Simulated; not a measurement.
## EuGa4: parallel and opposed starts

Wanted: the moments of EuGa4 and the energy of each order that was tried.

Calculated with an electronic-structure code; LDA with U = 6 eV on Eu f; plane-wave spin-polarised DFT, collinear, default PAW files, self-consistent single point.

**Measured values to reproduce.**

For EuGa4, BaAl4-type tetragonal (Ga self-flux grown single crystal, 4.5 K), “Magnetic structure of divalent europium compound EuGa4 studied by single crystal time-of-flight neutron diffraction” (2016, arxiv:1607.02239) gives, by single-crystal TOF neutron diffraction refinement: moment (ordered moment per Eu, within the basal plane) 6.4 ± 0.2 μB [measured at 4.5 K, not extrapolated to zero; Eu2+ form factor assumed, two-domain model …].

The database entry behind the starting cell differs from later determinations by our own check (about 0.5 % long), so it need not match the best structure at ambient conditions.

## 1. The starting structure

The structure is tetragonal, space group I4/mmm (No. 139). Conventional cell: a = 4.420 Å, b = 4.420 Å, c = 10.720 Å, α = 90.00°, β = 90.00°, γ = 90.00°. Nearest to Eu lie 16 Ga at 3.38 to 3.47 Å. Ga has 8 Ga at 2.61 to 3.13 Å and 4 Eu at 3.47 Å nearest. Ga has 5 Ga at 2.57 to 2.61 Å and 4 Eu at 3.38 Å nearest. Farther neighbours are not listed.

## 2. Order 1, typed as ferro +

The density is converged from the given moments; the state reached depends on that start.

All moments start parallel, the simplest order.

Input file input.yaml:

```yaml
crystal:
  lattice:
    - [-2.21, 2.21, 5.36]
    - [2.21, -2.21, 5.36]
    - [2.21, 2.21, -5.36]
  atoms:
    - { symbol: Eu, position: [0.0, 0.0, 0.0], spin: 7.0 }
    - { symbol: Ga, position: [0.75, 0.25, 0.5] }
    - { symbol: Ga, position: [0.25, 0.75, 0.5] }
    - { symbol: Ga, position: [0.38, 0.38, 0.0] }
    - { symbol: Ga, position: [0.62, 0.62, 0.0] }
magnetization:
  spin_polarized: true
kpoints:
  mp_grid: { grid: [14, 14, 14] }
hamiltonian:
  xc: lda
  hubbard: { sites: [{ species: Eu, l: f, u_eff: 6.0 }] }
scf:
  occupations: { method: fermi_dirac, width: 0.15 }
  lower_state_search: "off"
checkpoint:
  write: ground.run
  compress: false
  write_wavefunctions: false
  write_every: 100000
```

Run with:

```sh
> dft run input.yaml --threads 4 --pin off --max-ram 8192MiB --backend cpu --events-out ev --progress --plain --runs-dir out
```

Numbers of over 12 decimals in the logs are rounded to 6 here.

The program printed:

```text
Eu: projections on atomic orbitals take those of the free atom [Kr 4d10] 4f7 5s2 5p6 5d0 6s2, of charge +0.00 (hamiltonian.pseudopotentials.projection_atoms); the dataset's partial waves leave at most 1.0e-3 of an orbital's norm unspanned inside its sphere
Ga: projections on atomic orbitals take those of the free atom [Ar] 3d10 4s2 4p1, of charge +0.00 (hamiltonian.pseudopotentials.projection_atoms); the dataset's partial waves leave at most 1.1e-6 of an orbital's norm unspanned inside its sphere
band count auto-derived: 47, from the close of a first SCF at 46 (N_el = 69.0; filled up to band 35; 46 by the electrons, moments and atoms)
Engine: dft, aarch64-unknown-linux-gnu
Pseudopotentials: kind: paw
Pseudopotential: Eu, paw, valence charge 17, recommended cutoff 420 eV (normal), Eu.paw
Pseudopotential: Ga, paw, valence charge 13, recommended cutoff 420 eV (normal), Ga.paw
Functional definition: SPW92
  exchange = slater_x
  correlation = pw_c
Crystal: 5 atoms, lattice volume = 104.715 Å³
Basis set: ecut = 420 eV, 2081 PW (Γ)
Bands: 46, of which v1, the nominal top of the filled ones, is band 35 counted from 1 (34 counted from 0)
Symmetry: 16 space group operations
Space group: I4/mmm (ITA 139), of the structure as read, at distance tolerance 4.7e-5 Å
Magnetic group: BNS 139.531 (UNI 1191), of the structure as read, at distance tolerance 4.7e-5 Å
k-points: 244 of 2744
Non-local potential: Eu, projectors of the file, l = 0: 3, l = 1: 2, l = 2: 2, l = 3: 3
Non-local potential: Ga, projectors of the file, l = 0: 2, l = 1: 2, l = 2: 3, l = 3: 1
PAW form: soft (Blöchl's): semilocal exchange-correlation on the pseudo side does not see the compensation charge
PAW frozen core: Eu, regenerated for the run's functional, and the local potential with it (the file was generated under x = pbe(κ = 0.804, μ = 0.219515), c = pbe(β = 0.066725))
PAW frozen core: Ga, regenerated for the run's functional, and the local potential with it (the file was generated under x = pbe(κ = 0.804, μ = 0.219515), c = pbe(β = 0.066725))
PAW one-centre angular grid: Eu, 590 points (default); XC on 64 Gauss nodes
PAW one-centre angular grid: Ga, 590 points (default); XC on 64 Gauss nodes
Initial density: superposition of atomic densities (chi_scale 0.1, normalization cell)
Starting moments: Σ|m| = 7 μB on 1 of 5 sites
Initial wavefunctions: pseudopotential atomic-orbital guess
Functional: x = slater, c = lda
SCF iter   1: F=—  HF=-23394.169687 eV  |F-HF|=—  |Δ(HF+E_count)|=         —  Δρ=2.01e-1 (↑2.01e-1 ↓1.51e-1)  dr2=2.90e0  dr2_m=2.96e1  M=7.264 μB ∫|m|=7.429 μB  β_m=1.00  ethr=3.10e-3  ⟨swp⟩=5.9  Hψ=90848  notcnv=0
preconditioner: auto → Kerker (q_TF=auto, 2.545 Å⁻¹)  [metal: Δε(μ)=0.000 eV  Ē_g=14.797 eV  σ=0.150 eV  W_gap=0.00  n_scr=32 (ndim 8)  ℏωp=29.7 eV  f_vac=0.000  D(μ)=1.50/eV (n_scr^D=10)]
spin=Collinear: Kerker preconditioning applied to the charge; magnetization (m = ρ↑ − ρ↓) channel mixes plain (no charge-response kernel on spin).
SCF iter   2: F=—  HF=-23387.100244 eV  |F-HF|=—  |Δ(HF+E_count)|=    7.07e0  Δρ=3.62e-2 (↑3.62e-2 ↓1.55e-2)  dr2=7.85e-1  dr2_m=5.17e-1  M=7.092 μB ∫|m|=7.270 μB  β_m=1.00  ethr=3.10e-3  ⟨swp⟩=3.2  Hψ=61431  notcnv=0  defer=22
SCF iter   3: F=—  HF=-23389.645018 eV  |F-HF|=—  |Δ(HF+E_count)|=    2.54e0  Δρ=8.37e-3 (↑8.37e-3 ↓5.69e-3)  dr2=1.36e-1  dr2_m=7.71e-3  M=7.048 μB ∫|m|=7.205 μB  β_m=1.00  ethr=1.14e-3  ⟨swp⟩=3.4  Hψ=62171  notcnv=0  defer=1185
SCF iter   4: F=—  HF=-23392.558490 eV  |F-HF|=—  |Δ(HF+E_count)|=    2.91e0  Δρ=5.30e-3 (↑5.30e-3 ↓2.51e-3)  dr2=1.22e-2  dr2_m=1.12e-2  M=7.034 μB ∫|m|=7.181 μB  β_m=0.30  ethr=1.97e-4  ⟨swp⟩=2.7  Hψ=44762  notcnv=0  defer=1208
SCF iter   5: F=—  HF=-23394.503356 eV  |F-HF|=—  |Δ(HF+E_count)|=    1.94e0  Δρ=4.02e-3 (↑2.10e-3 ↓4.02e-3)  dr2=7.43e-3  dr2_m=7.96e-3  M=7.037 μB ∫|m|=7.178 μB  β_m=0.30  ethr=1.77e-5  ⟨swp⟩=2.8  Hψ=45967  notcnv=0  defer=1213
Mixer restart at iter 5: flushing history
spin-set hold released at iteration 5 (site moments contracting): the magnetisation degrees of freedom join the quasi-Newton model from the next iteration; the mixer history was flushed
SCF iter   6: F=—  HF=-23395.097943 eV  |F-HF|=—  |Δ(HF+E_count)|=   5.95e-1  Δρ=3.83e-3 (↑2.69e-3 ↓3.83e-3)  dr2=3.78e-3  dr2_m=9.52e-3  M=7.034 μB ∫|m|=7.173 μB  β_m=0.62  ethr=1.08e-5  ⟨swp⟩=2.2  Hψ=40628  notcnv=0  defer=1213
SCF iter   7: F=—  HF=-23395.618569 eV  |F-HF|=—  |Δ(HF+E_count)|=   5.21e-1  Δρ=1.17e-3 (↑1.17e-3 ↓1.08e-3)  dr2=2.18e-4  dr2_m=1.16e-3  M=7.032 μB ∫|m|=7.167 μB  β_m=0.72  ethr=5.48e-6  ⟨swp⟩=3.0  Hψ=51630  notcnv=0  defer=1211
SCF iter   8: F=—  HF=-23395.620349 eV  |F-HF|=—  |Δ(HF+E_count)|=   1.78e-3  Δρ=8.98e-4 (↑8.98e-4 ↓2.72e-4)  dr2=5.35e-4  dr2_m=2.81e-4  M=7.032 μB ∫|m|=7.167 μB  β_m=0.72  ethr=3.17e-7  ⟨swp⟩=2.1  Hψ=39160  notcnv=0  defer=1205
SCF iter   9: F=—  HF=-23395.620204 eV  |F-HF|=—  |Δ(HF+E_count)|=   1.45e-4  Δρ=1.24e-4 (↑1.24e-4 ↓1.04e-4)  dr2=3.52e-5  dr2_m=2.09e-6  M=7.033 μB ∫|m|=7.169 μB  β_m=0.66  ethr=3.17e-7  ⟨swp⟩=2.0  Hψ=39577  notcnv=0  defer=1205
SCF iter  10: F=—  HF=-23395.620210 eV  |F-HF|=—  |Δ(HF+E_count)|=   6.15e-6  Δρ=4.06e-5 (↑3.97e-5 ↓4.06e-5)  dr2=7.90e-6  dr2_m=1.36e-7  M=7.033 μB ∫|m|=7.169 μB  β_m=0.83  ethr=5.10e-8  ⟨swp⟩=2.0  Hψ=37521  notcnv=0  defer=1197
SCF iter  11: F=—  HF=-23395.620210 eV  |F-HF|=—  |Δ(HF+E_count)|=   1.83e-7  Δρ=3.14e-5 (↑3.14e-5 ↓2.00e-5)  dr2=2.83e-6  dr2_m=1.16e-7  M=7.033 μB ∫|m|=7.169 μB  β_m=0.71  ethr=1.15e-8  ⟨swp⟩=2.0  Hψ=36475  notcnv=0  defer=1197
SCF iter  12: F=—  HF=-23395.620209 eV  |F-HF|=—  |Δ(HF+E_count)|=   1.32e-6  Δρ=9.03e-6 (↑8.37e-6 ↓9.03e-6)  dr2=2.15e-7  dr2_m=4.37e-8  M=7.033 μB ∫|m|=7.169 μB  β_m=0.81  ethr=4.11e-9  ⟨swp⟩=2.0  Hψ=36904  notcnv=0  defer=1197
SCF iter  13: F=-23395.620209 eV  HF=-23395.620209 eV  |F-HF|=2.36e-10  |Δ(HF+E_count)|=   2.88e-8  Δρ=2.60e-6 (↑2.60e-6 ↓1.65e-6)  dr2=1.76e-8  dr2_m=1.43e-9  M=7.033 μB ∫|m|=7.169 μB  ethr=1.45e-10  ⟨swp⟩=8.9  Hψ=86717  notcnv=0
SCF 1, on 46 bands, converged in 13 iterations: F = -23395.620209 eV; the run's SCF on all bands comes behind
  greatest PAW one-centre occupation: 1.000 electrons in one spin orbital (limit 2), on the Eu atom at site 0 (counted from 0), in its partial waves of l = 0
The result of the SCF on 46 bands, without forces or a stress, told ahead of the SCF on all bands, whose result is the run's:
SCF converged after 13 iterations
Magnetization: 7.0334 μB (38.0167 up, 30.9833 down)
Absolute magnetization: 7.1659 μB (∫|ρ↑−ρ↓|, with the PAW one-centre terms)
Spin contamination: 0.0966 ħ² per cell (⟨S²⟩ above its minimum at these occupations)
Per-site moments (μB) at R_I (Å): [(6.941569, 1.394166), (-0.00967035, 1.077740), (-0.00967035, 1.077740), (-0.011131, 1.061280), (-0.011131, 1.061280)]
Free energy (F): -23395.620209 eV
Harris-Foulkes:  -23395.620209 eV  (|F-HF|=2.36e-10)
Internal energy: -23395.516273 eV  (E = F + TS)
E sigma→0 (E₀):  -23395.568241 eV
Entropy (-TS):   -0.103936 eV (-20.787 meV/atom)
Fermi energy:    10.510741 eV
--- Per-component energies (eV) ---
  E_band       = -140.226102
  E_kinetic    = 814.832475
  E_local      = -9236.473506  (includes V_loc(G=0)·N_el)
  E_nonlocal   = 2184.774444
  E_hartree    = 4213.699621
  E_xc         = -452.352198
  E_vxc        = -438.391782  (∫ρ·V_xc dr)
  E_hubbard    = 0.132564  (on-site DFT+U / exact-exchange correction)
  E_vhub       = -20.663197  (the Hubbard potential's part of the band-sum identity)
  E_paw        = -13834.279867  (= ΣΔE_a)
  E_vpaw       = -1871.700174  (= ΣTr[D̂ρ^β])
  E_aug_tail   = -0.000489  (compensation charges beyond the density's cutoff)
  E_ewald      = -7093.898124
  E_core_change = 8.048808  (= ΣΔE_core)
  E_smearing   = -0.103936  (= −TS)
  E_closure    = 0.000000  (closes the sum)
  Σ components = -23395.620209   (vs F -23395.620209, Δ=0.00e0)
--- Band table (eV; the first three rows and the last of 488) ---
  k-point 0 ↑: bands = [... 31 lower, 8.1282, 8.1955, 8.1955, 8.2130, 8.2463, 8.5553, 10.0978, 11.3025, ... 7 higher]
  k-point 1 ↑: bands = [... 31 lower, 8.1683, 8.1935, 8.1963, 8.2306, 8.2767, 9.1626, 9.7962, 10.6448, ... 7 higher]
  k-point 2 ↑: bands = [... 31 lower, 8.1876, 8.2011, 8.2045, 8.2364, 8.3306, 9.3141, 9.6743, 10.3781, ... 7 higher]
  k-point 243 ↓: bands = [... 31 lower, 11.7772, 12.0748, 12.0748, 13.0180, 13.1292, 14.3689, 14.3689, 14.5354, ... 7 higher]
Bands: 47, of which v1, the nominal top of the filled ones, is band 35 counted from 1 (34 counted from 0)
Initial density: handed on by an earlier stage of this run
Starting moments: Σ|m| = 7 μB on 1 of 5 sites; this step starts from the density that it was given
iter 1 solved again at ethr=1.93e-9 eV; its pass at ethr=3.10e-3 eV (dr2=1.33e-6 eV) is discarded
SCF iter   1: F=—  HF=-23395.620208 eV  |F-HF|=—  |Δ(HF+E_count)|=         —  Δρ=2.58e-6 (↑2.58e-6 ↓1.65e-6)  dr2=1.75e-8  dr2_m=1.39e-9  M=7.033 μB ∫|m|=7.169 μB  β_m=0.30  ethr=1.93e-9  ⟨swp⟩=4.7  Hψ=179564  notcnv=0
preconditioner: auto → Kerker (q_TF=auto, 2.545 Å⁻¹)  [metal: Δε(μ)=0.005 eV  Ē_g=16.266 eV  σ=0.150 eV  W_gap=0.01  n_scr=32 (ndim 8)  ℏωp=29.7 eV  f_vac=0.000  D(μ)=1.37/eV (n_scr^D=10)]
spin=Collinear: Kerker preconditioning applied to the charge; magnetization (m = ρ↑ − ρ↓) channel mixes plain (no charge-response kernel on spin).
SCF iter   2: F=-23395.620209 eV  HF=-23395.620209 eV  |F-HF|=1.41e-9  |Δ(HF+E_count)|=   2.02e-7  Δρ=2.13e-6 (↑2.13e-6 ↓1.33e-6)  dr2=1.33e-8  dr2_m=8.43e-10  M=7.033 μB ∫|m|=7.169 μB  ethr=2.53e-11  ⟨swp⟩=7.1  Hψ=73758  notcnv=0
SCF 2 converged in 2 iterations: F = -23395.620209 eV  dr2 = 1.33e-8
SCF converged after 15 iterations (13 of them on 46 bands)
Magnetization: 7.0334 μB (38.0167 up, 30.9833 down)
Absolute magnetization: 7.1659 μB (∫|ρ↑−ρ↓|, with the PAW one-centre terms)
Spin contamination: 0.0966 ħ² per cell (⟨S²⟩ above its minimum at these occupations)
Per-site moments (μB) at R_I (Å): [(6.941567, 1.394166), (-0.00967034, 1.077740), (-0.00967034, 1.077740), (-0.011131, 1.061280), (-0.011131, 1.061280)]
Free energy (F): -23395.620209 eV
Harris-Foulkes:  -23395.620209 eV  (|F-HF|=1.41e-9)
Internal energy: -23395.516273 eV  (E = F + TS)
E sigma→0 (E₀):  -23395.568241 eV
Entropy (-TS):   -0.103936 eV (-20.787 meV/atom)
Fermi energy:    10.510744 eV
--- Per-component energies (eV) ---
  E_band       = -140.225763
  E_kinetic    = 814.832445
  E_local      = -9236.473070  (includes V_loc(G=0)·N_el)
  E_nonlocal   = 2184.774113
  E_hartree    = 4213.699292
  E_xc         = -452.352188
  E_vxc        = -438.391772  (∫ρ·V_xc dr)
  E_hubbard    = 0.132566  (on-site DFT+U / exact-exchange correction)
  E_vhub       = -20.663177  (the Hubbard potential's part of the band-sum identity)
  E_paw        = -13834.279626  (= ΣΔE_a)
  E_vpaw       = -1871.699815  (= ΣTr[D̂ρ^β])
  E_aug_tail   = -0.000489  (compensation charges beyond the density's cutoff)
  E_ewald      = -7093.898124
  E_core_change = 8.048808  (= ΣΔE_core)
  E_smearing   = -0.103936  (= −TS)
  E_closure    = -0.000000  (closes the sum)
  Σ components = -23395.620209   (vs F -23395.620209, Δ=0.00e0)
--- Band table (eV; the first three rows and the last of 488) ---
  k-point 0 ↑: bands = [... 31 lower, 8.1283, 8.1955, 8.1955, 8.2130, 8.2464, 8.5553, 10.0978, 11.3025, ... 8 higher]
  k-point 1 ↑: bands = [... 31 lower, 8.1683, 8.1935, 8.1964, 8.2307, 8.2767, 9.1626, 9.7962, 10.6448, ... 8 higher]
  k-point 2 ↑: bands = [... 31 lower, 8.1877, 8.2012, 8.2045, 8.2365, 8.3307, 9.3141, 9.6743, 10.3781, ... 8 higher]
  k-point 243 ↓: bands = [... 31 lower, 11.7772, 12.0748, 12.0748, 13.0180, 13.1292, 14.3689, 14.3689, 14.5353, ... 8 higher]
Occupation matrices written to <dir>
```

Elapsed: 69 s, on 4 threads of Arm Neoverse V2, shared host; peak memory 2.1 GiB; 4.3 min of CPU time.

The column dr2 measures how far the density is from self-consistency, as an energy; F and HF (Harris–Foulkes) agree once it is small.

Site moment by atom:

```
atom  site moment (μB)
 Eu1              6.94
 Ga2             -0.01
 Ga3             -0.01
 Ga4             -0.01
 Ga5             -0.01
```

The run ends ferromagnetic, with moments up to 6.94 μB.

## 3. Order 2, typed as antiferro q=(0,0,1/2) +−

Wavevectors q are in fractions of the reciprocal vectors of the first cell as typed.

Opposed moments come next; the k mesh has the same density, so that energies compare.

The cell is doubled to 10 atoms to hold this order.

input.yaml, the sections that differ from step 2:

```yaml
crystal:
  lattice:
    - [-2.21, 2.21, 5.36]
    - [2.21, -2.21, 5.36]
    - [4.42, 4.42, -10.72]
  atoms:
    - { symbol: Eu, position: [0.0, 0.0, 0.0], spin: 7.0 }
    - { symbol: Eu, position: [0.0, 0.0, 0.5], spin: -7.0 }
    - { symbol: Ga, position: [0.75, 0.25, 0.25] }
    - { symbol: Ga, position: [0.75, 0.25, 0.75] }
    - { symbol: Ga, position: [0.25, 0.75, 0.25] }
    - { symbol: Ga, position: [0.25, 0.75, 0.75] }
    - { symbol: Ga, position: [0.38, 0.38, 0.0] }
    - { symbol: Ga, position: [0.38, 0.38, 0.5] }
    - { symbol: Ga, position: [0.62, 0.62, 0.0] }
    - { symbol: Ga, position: [0.62, 0.62, 0.5] }
kpoints:
  mp_grid: { grid: [14, 14, 7] }
# magnetization, hamiltonian, scf, checkpoint: as in step 2
```

The program printed:

```text
[...]
Crystal: 10 atoms, lattice volume = 209.430 Å³
Basis set: ecut = 420 eV, 4107 PW (Γ)
Bands: 92, of which v1, the nominal top of the filled ones, is band 69 counted from 1 (68 counted from 0)
Symmetry: 8 space group operations
[...]
k-points: 228 of 1372
[...]
Starting moments: Σ|m| = 14 μB on 2 of 10 sites
Starting magnetic order: antiferromagnet; a translation exchanges its spin sublattices: spin-degenerate at every k-point
[...]
SCF iter   1: F=—  HF=-46788.432966 eV  |F-HF|=—  |Δ(HF+E_count)|=         —  Δρ=1.78e-1 (↑1.78e-1 ↓1.78e-1)  dr2=5.84e0  dr2_m=5.93e1  M=0.000 μB ∫|m|=14.845 μB  β_m=1.00  ethr=3.10e-3  ⟨swp⟩=5.6  Hψ=86644  notcnv=0  defer=6
[...]
SCF iter  13: F=-46791.239973 eV  HF=-46791.239973 eV  |F-HF|=9.75e-10  |Δ(HF+E_count)|=   4.78e-8  Δρ=2.26e-6 (↑2.26e-6 ↓2.26e-6)  dr2=3.54e-8  dr2_m=3.11e-9  M=0.000 μB ∫|m|=14.288 μB  ethr=7.25e-11  ⟨swp⟩=14.8  Hψ=101747  notcnv=0
SCF 1, on 92 bands, converged in 13 iterations: F = -46791.239973 eV; the run's SCF on all bands comes behind
[...]
SCF converged after 13 iterations
Magnetization: 0.0000 μB (69.0000 up, 69.0000 down)
Absolute magnetization: 14.2926 μB (∫|ρ↑−ρ↓|, with the PAW one-centre terms)
[...]
Per-site moments (μB) at R_I (Å): [(6.946028, 1.394166), (-6.946028, 1.394166), (-7.932382197823278e-17, 1.077740), (-1.5940571259486402e-16, 1.077740), (7.553695583994536e-17, 1.077740), (-3.1566765516816334e-16, 1.077740), (0.00111232, 1.061280), (-0.00111232, 1.061280), (0.00111232, 1.061280), (-0.00111232, 1.061280)]
Free energy (F): -46791.239973 eV
[...]
Internal energy: -46791.032199 eV  (E = F + TS)
E sigma→0 (E₀):  -46791.136086 eV
Entropy (-TS):   -0.207775 eV (-20.777 meV/atom)
Fermi energy:    10.510880 eV
[...]
--- Band table (eV; the first three rows and the last of 456) ---
  k-point 0 ↑: bands = [... 65 lower, 8.3183, 8.4211, 8.5341, 10.2547, 11.2682, 11.2737, 11.6054, 11.8635, ... 19 higher]
  k-point 1 ↑: bands = [... 65 lower, 8.3411, 8.4795, 9.1025, 9.9146, 10.6383, 11.7301, 11.8074, 12.0170, ... 19 higher]
  k-point 2 ↑: bands = [... 65 lower, 8.3791, 8.4395, 9.4133, 9.6763, 10.3641, 11.4848, 12.2745, 12.5050, ... 19 higher]
  k-point 227 ↓: bands = [... 65 lower, 9.2980, 9.2985, 9.9304, 9.9619, 11.3439, 11.4741, 11.6509, 11.9174, ... 19 higher]
Bands: 94, of which v1, the nominal top of the filled ones, is band 69 counted from 1 (68 counted from 0)
[...]
SCF iter   2: F=-46791.239973 eV  HF=-46791.239973 eV  |F-HF|=2.61e-9  |Δ(HF+E_count)|=   5.24e-8  Δρ=1.81e-6 (↑1.81e-6 ↓1.81e-6)  dr2=2.63e-8  dr2_m=1.73e-9  M=0.000 μB ∫|m|=14.288 μB  ethr=2.56e-11  ⟨swp⟩=9.2  Hψ=79273  notcnv=0
SCF 2 converged in 2 iterations: F = -46791.239973 eV  dr2 = 2.63e-8
SCF converged after 15 iterations (13 of them on 92 bands)
Magnetization: 0.0000 μB (69.0000 up, 69.0000 down)
Absolute magnetization: 14.2926 μB (∫|ρ↑−ρ↓|, with the PAW one-centre terms)
[...]
Per-site moments (μB) at R_I (Å): [(6.946027, 1.394166), (-6.946027, 1.394166), (-1.5342180108629352e-16, 1.077740), (-4.578625377746063e-17, 1.077740), (-6.021944342557496e-17, 1.077740), (-1.4659806530271197e-16, 1.077740), (0.00111232, 1.061280), (-0.00111232, 1.061280), (0.00111232, 1.061280), (-0.00111232, 1.061280)]
Free energy (F): -46791.239973 eV
[...]
Internal energy: -46791.032199 eV  (E = F + TS)
E sigma→0 (E₀):  -46791.136086 eV
Entropy (-TS):   -0.207775 eV (-20.777 meV/atom)
Fermi energy:    10.510883 eV
[...]
--- Band table (eV; the first three rows and the last of 456) ---
  k-point 0 ↑: bands = [... 65 lower, 8.3183, 8.4211, 8.5341, 10.2547, 11.2682, 11.2737, 11.6054, 11.8635, ... 21 higher]
  k-point 1 ↑: bands = [... 65 lower, 8.3411, 8.4795, 9.1025, 9.9146, 10.6383, 11.7301, 11.8074, 12.0170, ... 21 higher]
  k-point 2 ↑: bands = [... 65 lower, 8.3791, 8.4395, 9.4133, 9.6763, 10.3641, 11.4848, 12.2745, 12.5050, ... 21 higher]
  k-point 227 ↓: bands = [... 65 lower, 9.2980, 9.2985, 9.9304, 9.9619, 11.3439, 11.4741, 11.6509, 11.9174, ... 21 higher]
Occupation matrices written to <dir>
```

Run time: 2.8 min. Hardware: 4 threads; peak memory 6 GiB; 11 min of CPU time.

[end of part 1 of 2]

[Logs and program files are shortened in this print: banners, set-up blocks, solver, clock and traceback lines can be left out without a mark of their own.]

[Logs are printed without paths, hosts, clocks, repeated set-up lines and the standing remarks that a program may print on its own settings, such as how far it seeks lower states.]

[Hosts, paths, dates, database ids (printed as entryN), source tags and the programs' standing remarks are cut or masked in the printed files.]

[Where a cell is said to come from a database of computed structures, the database is the Materials Project.]
